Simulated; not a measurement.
**Collinear magnetic orders of Cu (Copper)**

Wanted: the moments of Cu (Copper) and the energy of each order that was tried.

Calculated with an electronic-structure code; PBE; plane-wave spin-polarised DFT, collinear, PAW, self-consistent single point; PAW set soft_1.

## Step 1: Set-up

Symmetry: Fm-3m, No. 225, cubic system. The conventional cell has a = 3.615 Å, b = 3.615 Å, c = 3.615 Å, α = 90.00°, β = 90.00°, γ = 90.00°. Nearest to Cu lie 12 Cu at 2.56 Å.

## Step 2: Start 1: ferro +

The first start has every moment pointing the same way.

The input, input.yaml:

```yaml
crystal:
  lattice:
    - [0.0, 1.8075, 1.8075]
    - [1.8075, 0.0, 1.8075]
    - [1.8075, 1.8075, 0.0]
  atoms:
    - { symbol: Cu, position: [0.0, 0.0, 0.0], spin: 0.5 }
magnetization:
  spin_polarized: true
kpoints:
  mp_grid: { grid: [14, 14, 14] }
hamiltonian:
  xc: pbe
  pseudopotentials: { kind: paw, paw: { folder: soft_1 } }
scf:
  occupations: { method: fermi_dirac, width: 0.05 }
  lower_state_search: "off"
checkpoint:
  write: ground.run
  compress: false
  write_wavefunctions: false
  write_every: 100000
```

Run with:

```
dft run input.yaml --threads 4 --pin off --max-ram 8192MiB --backend cpu --events-out ev --progress --plain --runs-dir out
```

Numbers of over 12 decimals in the logs are rounded to 6 here.

Output:

```text
Engine: dft, aarch64-unknown-linux-gnu
Pseudopotentials: kind: paw
Pseudopotential: Cu, paw, valence charge 19, recommended cutoff 420 eV (normal), soft_1/Cu.paw
Functional definition: PBE
  parameter kappa = 0.804
  parameter beta = 0.066725
  exchange = pbe_x(kappa = kappa, mu = beta*pi^2/3)
  correlation = pbe_c(beta = beta)
Crystal: 1 atoms, lattice volume = 11.810 Å³
Basis set: ecut = 420 eV, 259 PW (Γ)
Bands: 14, of which v1, the nominal top of the filled ones, is band 10 counted from 1 (9 counted from 0)
Symmetry: 48 space group operations
Space group: Fm-3m (ITA 225), of the structure as read, at distance tolerance 2.3e-5 Å
Magnetic group: BNS 225.116 (UNI 1618), of the structure as read, at distance tolerance 2.3e-5 Å
k-points: 104 of 2744
Non-local potential: Cu, projectors of the file, l = 0: 3, l = 1: 2, l = 2: 3, l = 3: 1
PAW form: soft (Blöchl's): semilocal exchange-correlation on the pseudo side does not see the compensation charge
PAW one-centre angular grid: Cu, 590 points (default); XC on 64 Gauss nodes
Initial density: superposition of atomic densities (chi_scale 0.1, normalization cell)
Starting moments: Σ|m| = 0.5 μB on 1 of 1 site
Initial wavefunctions: pseudopotential atomic-orbital guess
Functional: x = pbe(κ = 0.804, μ = 0.219515), c = pbe(β = 0.066725)
SCF iter   1: F=—  HF=-6626.053890 eV  |F-HF|=—  |Δ(HF+E_count)|=         —  Δρ=1.86e-1 (↑1.86e-1 ↓8.55e-2)  dr2=5.11e0  dr2_m=3.10e-1  M=0.116 μB ∫|m|=0.135 μB  β_m=0.30  ethr=3.10e-3  ⟨swp⟩=5.6  Hψ=14258  notcnv=0
preconditioner: auto → none  [metal: Δε(μ)=0.059 eV  Ē_g=15.844 eV  σ=0.050 eV  W_gap=0.27  n_scr=0 (ndim 8)  ℏωp=35.8 eV  f_vac=0.000  D(μ)=0.41/eV (n_scr^D=0)]
SCF iter   2: F=—  HF=-6625.376486 eV  |F-HF|=—  |Δ(HF+E_count)|=   6.77e-1  Δρ=9.41e-2 (↑1.96e-2 ↓9.41e-2)  dr2=3.71e-1  dr2_m=2.93e-1  M=0.031 μB ∫|m|=0.055 μB  β_m=0.30  ethr=3.10e-3  ⟨swp⟩=2.0  Hψ=7336  notcnv=0  defer=44
SCF iter   3: F=—  HF=-6625.190431 eV  |F-HF|=—  |Δ(HF+E_count)|=   1.86e-1  Δρ=4.75e-2 (↑4.75e-2 ↓2.70e-2)  dr2=6.48e-2  dr2_m=1.44e-1  M=0.032 μB ∫|m|=0.054 μB  β_m=0.30  ethr=1.95e-3  ⟨swp⟩=2.5  Hψ=6696  notcnv=0  defer=61
SCF iter   4: F=—  HF=-6625.174753 eV  |F-HF|=—  |Δ(HF+E_count)|=   1.57e-2  Δρ=2.86e-2 (↑2.86e-2 ↓2.68e-2)  dr2=5.55e-4  dr2_m=8.29e-2  M=0.022 μB ∫|m|=0.041 μB  β_m=0.30  ethr=3.41e-4  ⟨swp⟩=3.0  Hψ=5276  notcnv=0  defer=59
SCF iter   5: F=—  HF=-6625.178905 eV  |F-HF|=—  |Δ(HF+E_count)|=   4.15e-3  Δρ=2.33e-2 (↑1.86e-2 ↓2.33e-2)  dr2=1.40e-3  dr2_m=4.74e-2  M=0.016 μB ∫|m|=0.032 μB  β_m=0.30  ethr=2.92e-6  ⟨swp⟩=2.0  Hψ=4295  notcnv=0  defer=59
SCF iter   6: F=—  HF=-6625.181214 eV  |F-HF|=—  |Δ(HF+E_count)|=   2.31e-3  Δρ=1.64e-2 (↑1.50e-2 ↓1.64e-2)  dr2=1.40e-4  dr2_m=2.67e-2  M=0.012 μB ∫|m|=0.025 μB  β_m=0.30  ethr=2.92e-6  ⟨swp⟩=1.7  Hψ=3428  notcnv=0  defer=59
Mixer restart at iter 6: flushing history
spin-set hold released at iteration 6 (site moments contracting): the magnetisation degrees of freedom join the quasi-Newton model from the next iteration; the mixer history was flushed
SCF iter   7: F=—  HF=-6625.182515 eV  |F-HF|=—  |Δ(HF+E_count)|=   1.30e-3  Δρ=1.20e-2 (↑1.16e-2 ↓1.20e-2)  dr2=9.27e-6  dr2_m=1.51e-2  M=0.008 μB ∫|m|=0.020 μB  β_m=0.65  ethr=7.38e-7  ⟨swp⟩=1.5  Hψ=3388  notcnv=0  defer=59
SCF iter   8: F=—  HF=-6625.184694 eV  |F-HF|=—  |Δ(HF+E_count)|=   2.18e-3  Δρ=2.95e-3 (↑2.44e-3 ↓2.95e-3)  dr2=1.82e-3  dr2_m=8.67e-6  M=-0.000 μB ∫|m|=0.002 μB  β_m=0.45  ethr=4.88e-8  ⟨swp⟩=2.6  Hψ=5412  notcnv=0  defer=59
SCF iter   9: F=—  HF=-6625.184215 eV  |F-HF|=—  |Δ(HF+E_count)|=   4.79e-4  Δρ=3.51e-4 (↑3.51e-4 ↓1.85e-4)  dr2=8.99e-6  dr2_m=4.72e-6  M=-0.000 μB ∫|m|=0.002 μB  β_m=0.70  ethr=4.88e-8  ⟨swp⟩=2.5  Hψ=5187  notcnv=0  defer=59
SCF iter  10: F=—  HF=-6625.184223 eV  |F-HF|=—  |Δ(HF+E_count)|=   7.59e-6  Δρ=1.53e-4 (↑1.53e-4 ↓7.32e-5)  dr2=8.09e-7  dr2_m=1.20e-6  M=-0.000 μB ∫|m|=0.001 μB  β_m=0.85  ethr=4.73e-8  ⟨swp⟩=1.4  Hψ=3424  notcnv=0  defer=59
iter 11 did not close the SCF: its close was put off for a magnetic moment that had not settled (scf_convergence_deferred on its scf_iter line)
SCF iter  11: F=-6625.184225 eV  HF=-6625.184225 eV  |F-HF|=8.24e-9  |Δ(HF+E_count)|=   2.11e-6  Δρ=1.87e-5 (↑8.09e-6 ↓1.87e-5)  dr2=1.02e-8  dr2_m=1.80e-8  M=-0.000 μB ∫|m|=0.000 μB  β_m=0.90  ethr=5.26e-10  ⟨swp⟩=1.0  Hψ=7548  notcnv=0
iter 12 did not close the SCF: its close was put off for a magnetic moment that had not settled (scf_convergence_deferred on its scf_iter line)
SCF iter  12: F=-6625.184225 eV  HF=-6625.184225 eV  |F-HF|=5.19e-10  |Δ(HF+E_count)|=   2.39e-8  Δρ=2.49e-6 (↑2.49e-6 ↓2.09e-6)  dr2=1.37e-11  dr2_m=5.66e-10  M=-0.000 μB ∫|m|=0.000 μB  β_m=0.95  ethr=5.38e-11  ⟨swp⟩=1.0  Hψ=7580  notcnv=0
SCF iter  13: F=-6625.184225 eV  HF=-6625.184225 eV  |F-HF|=9.09e-13  |Δ(HF+E_count)|=  7.32e-10  Δρ=4.19e-8 (↑4.19e-8 ↓2.12e-8)  dr2=6.46e-14  dr2_m=6.61e-14  M=-0.000 μB ∫|m|=0.000 μB  ethr=1.00e-12  ⟨swp⟩=1.0  Hψ=7739  notcnv=0
WARN: the starting moments were not kept: the SCF closed with an absolute magnetisation of 2.0e-7 μB, where they sum to 0.5 μB in size (1 site). That is at most 0.1 of that sum. Measured as dr2_m measures the in/out step, that magnetisation stands 3.4e-14 eV from none, at or under the dr2_threshold of 1.0e-7 eV: it is no larger than a step whose dr2_m would equal this threshold. The system may hold no moment; this SC [...]
SCF 1 converged in 13 iterations: F = -6625.184225 eV  dr2 = 6.46e-14
  greatest PAW one-centre occupation: 1.000 electrons in one spin orbital (limit 2), on the Cu atom at site 0 (counted from 0), in its partial waves of l = 0
SCF converged after 13 iterations
Magnetization: -0.0000 μB (9.5000 up, 9.5000 down)
Absolute magnetization: 0.0000 μB (∫|ρ↑−ρ↓|, with the PAW one-centre terms)
Spin contamination: 0.0000 ħ² per cell (⟨S²⟩ above its minimum at these occupations)
Per-site moments (μB) at R_I (Å): [(4.6753435122173794e-8, 1.054429)]
Free energy (F): -6625.184225 eV
Harris-Foulkes:  -6625.184225 eV  (|F-HF|=9.09e-13)
Internal energy: -6625.181845 eV  (E = F + TS)
E sigma→0 (E₀):  -6625.183035 eV
Entropy (-TS):   -0.002380 eV (-2.380 meV/atom)
Fermi energy:    16.316401 eV
--- Per-component energies (eV) ---
  E_band       = -367.202449
  E_kinetic    = 261.774570
  E_local      = -4504.328353  (includes V_loc(G=0)·N_el)
  E_nonlocal   = 889.795152
  E_hartree    = 1907.942691
  E_xc         = -69.018753
  E_vxc        = -89.122952  (∫ρ·V_xc dr)
  E_paw        = -1814.894484  (= ΣΔE_a)
  E_vpaw       = -741.207298  (= ΣTr[D̂ρ^β])
  E_aug_tail   = 0.001029  (compensation charges beyond the density's cutoff)
  E_ewald      = -3296.453696
  E_smearing   = -0.002380  (= −TS)
  E_closure    = 0.000000  (closes the sum)
  Σ components = -6625.184225   (vs F -6625.184225, Δ=0.00e0)
```

It took 1.1 s on 4 threads of Arm Neoverse V2, shared host; peak memory 0.22 GiB; 3 s of CPU time.

The column dr2 measures how far the density is from self-consistency, as an energy; F and HF (Harris–Foulkes) agree once it is small.

The site moment vanishes on all atoms.

The run ends non-magnetic by the rule used here (no moment over 0.15 μB; the largest is 0.000).

## Step 3: Order 2, typed as antiferro q=(0,0,1/2) +−

Wavevectors q are in fractions of the reciprocal vectors of the first cell as typed.

Opposed moments come next; the k mesh has the same density, so that energies compare.

The cell is doubled to 2 atoms to hold this order.

input.yaml, the sections that differ from step 2:

```yaml
crystal:
  lattice:
    - [0.0, 1.8075, 1.8075]
    - [1.8075, 0.0, 1.8075]
    - [3.615, 3.615, 0.0]
  atoms:
    - { symbol: Cu, position: [0.0, 0.0, 0.0], spin: 0.5 }
    - { symbol: Cu, position: [0.0, 0.0, 0.5], spin: -0.5 }
kpoints:
  mp_grid: { grid: [14, 14, 7] }
# magnetization, hamiltonian, scf, checkpoint: as in step 2
```

Output:

```text
[...]
Crystal: 2 atoms, lattice volume = 23.621 Å³
Basis set: ecut = 420 eV, 487 PW (Γ)
Bands: 24, of which v1, the nominal top of the filled ones, is band 19 counted from 1 (18 counted from 0)
Symmetry: 12 space group operations
[...]
k-points: 144 of 1372
[...]
Starting moments: Σ|m| = 1 μB on 2 of 2 sites
Starting magnetic order: antiferromagnet; a translation exchanges its spin sublattices: spin-degenerate at every k-point
[...]
SCF iter   1: F=—  HF=-13252.104066 eV  |F-HF|=—  |Δ(HF+E_count)|=         —  Δρ=1.45e-1 (↑1.45e-1 ↓1.45e-1)  dr2=1.02e1  dr2_m=6.45e-1  M=0.000 μB ∫|m|=0.258 μB  β_m=0.30  ethr=3.10e-3  ⟨swp⟩=4.6  Hψ=12369  notcnv=0
[...]
SCF iter  14: F=-13250.368450 eV  HF=-13250.368450 eV  |F-HF|=1.82e-12  |Δ(HF+E_count)|=  1.78e-10  Δρ=2.30e-8 (↑2.30e-8 ↓2.30e-8)  dr2=2.15e-13  dr2_m=1.87e-14  M=0.000 μB ∫|m|=0.000 μB  ethr=1.00e-12  ⟨swp⟩=1.0  Hψ=8522  notcnv=0
[...]
SCF 1 converged in 14 iterations: F = -13250.368450 eV  dr2 = 2.15e-13
[...]
SCF converged after 14 iterations
Magnetization: 0.0000 μB (19.0000 up, 19.0000 down)
Absolute magnetization: 0.0000 μB (∫|ρ↑−ρ↓|, with the PAW one-centre terms)
[...]
Per-site moments (μB) at R_I (Å): [(5.572552372014674e-9, 1.054429), (-5.572552372014674e-9, 1.054429)]
Free energy (F): -13250.368450 eV
[...]
Internal energy: -13250.363689 eV  (E = F + TS)
E sigma→0 (E₀):  -13250.366069 eV
Entropy (-TS):   -0.004760 eV (-2.380 meV/atom)
Fermi energy:    16.316401 eV
[...]
```

Wall time 1.8 s (4 threads); peak memory 0.33 GiB.

The site moment vanishes on all atoms.

The run ends non-magnetic by the rule used here (no moment over 0.15 μB; the largest is 0.000).

## Step 4: Start 3: antiferro q=(0,1/2,1/2) +−

A self-consistent run from these starting moments shows which magnetic state they lead to.

The cell is doubled to 2 atoms to hold this order.

This run holds the same structure in another cell (b 2.556 → 5.112 Å, c 5.112 → 4.427 Å, α 60.0 → 30.0°, β 60.0 → 54.7°).

input.yaml, the sections that differ from step 3:

```yaml
crystal:
  lattice:
    - [0.0, 1.8075, 1.8075]
    - [3.615, 0.0, 3.615]
    - [3.615, 1.8075, 1.8075]
  atoms:
    - { symbol: Cu, position: [0.0, 0.0, 0.0], spin: 0.5 }
    - { symbol: Cu, position: [0.0, 0.5, 0.0], spin: -0.5 }
kpoints:
  mp_grid: { grid: [14, 7, 14] }
# magnetization, hamiltonian, scf, checkpoint: as in step 3
```

Output:

```text
[...]
Crystal: 2 atoms, lattice volume = 23.621 Å³
Basis set: ecut = 420 eV, 481 PW (Γ)
Bands: 24, of which v1, the nominal top of the filled ones, is band 19 counted from 1 (18 counted from 0)
Symmetry: 16 space group operations
[...]
k-points: 144 of 1372
[...]
Starting moments: Σ|m| = 1 μB on 2 of 2 sites
[...]
Magnetization: 0.0000 μB (19.0000 up, 19.0000 down)
Absolute magnetization: 0.0000 μB (∫|ρ↑−ρ↓|, with the PAW one-centre terms)
[...]
Per-site moments (μB) at R_I (Å): [(3.6336066427466476e-8, 1.054429), (-3.6336066427466476e-8, 1.054429)]
Free energy (F): -13250.368450 eV
[...]
Internal energy: -13250.363690 eV  (E = F + TS)
E sigma→0 (E₀):  -13250.366070 eV
Entropy (-TS):   -0.004760 eV (-2.380 meV/atom)
Fermi energy:    16.316401 eV
[...]
[key lines of the parts left out:]
SCF converged after 14 iterations
```

Wall time 1.9 s (4 threads); peak memory 0.34 GiB; 6.7 s of CPU time.

The site moment vanishes on all atoms.

The run ends non-magnetic by the rule used here (no moment over 0.15 μB; the largest is 0.000).

## Step 5: What came out

| Property | Result |
| --- | --- |
| lowest state found | non-magnetic |
| starts that kept a moment | 0 of 3 |

In words: None of the 3 starts keeps a moment, so these runs find no magnetism at this level; orders in larger cells may still exist. The runs' energies spread over under 0.001 meV an atom.

What this leaves open: Only free energies at a smearing of 0.05 eV are compared; with states at the Fermi level the differences shift at zero width. Only 1 distinct end states were reached, which is no proof of the ground state: further patterns and wavevectors are not in the ranking. The cell is a database entry; whether it is the phase that this substance takes at low temperature was not checked, so the results belong to this structure alone. The program's own search for lower states was off in the run that this rests on.

[Logs and program files are shortened in this print: banners, set-up blocks, solver, clock and traceback lines can be left out without a mark of their own.]

[Logs are printed without paths, hosts, clocks, repeated set-up lines and the standing remarks that a program may print on its own settings, such as how far it seeks lower states.]

[Hosts, paths, dates, database ids (printed as entryN), source tags and the programs' standing remarks are cut or masked in the printed files.]

[Where a cell is said to come from a database of computed structures, the database is the Materials Project.]
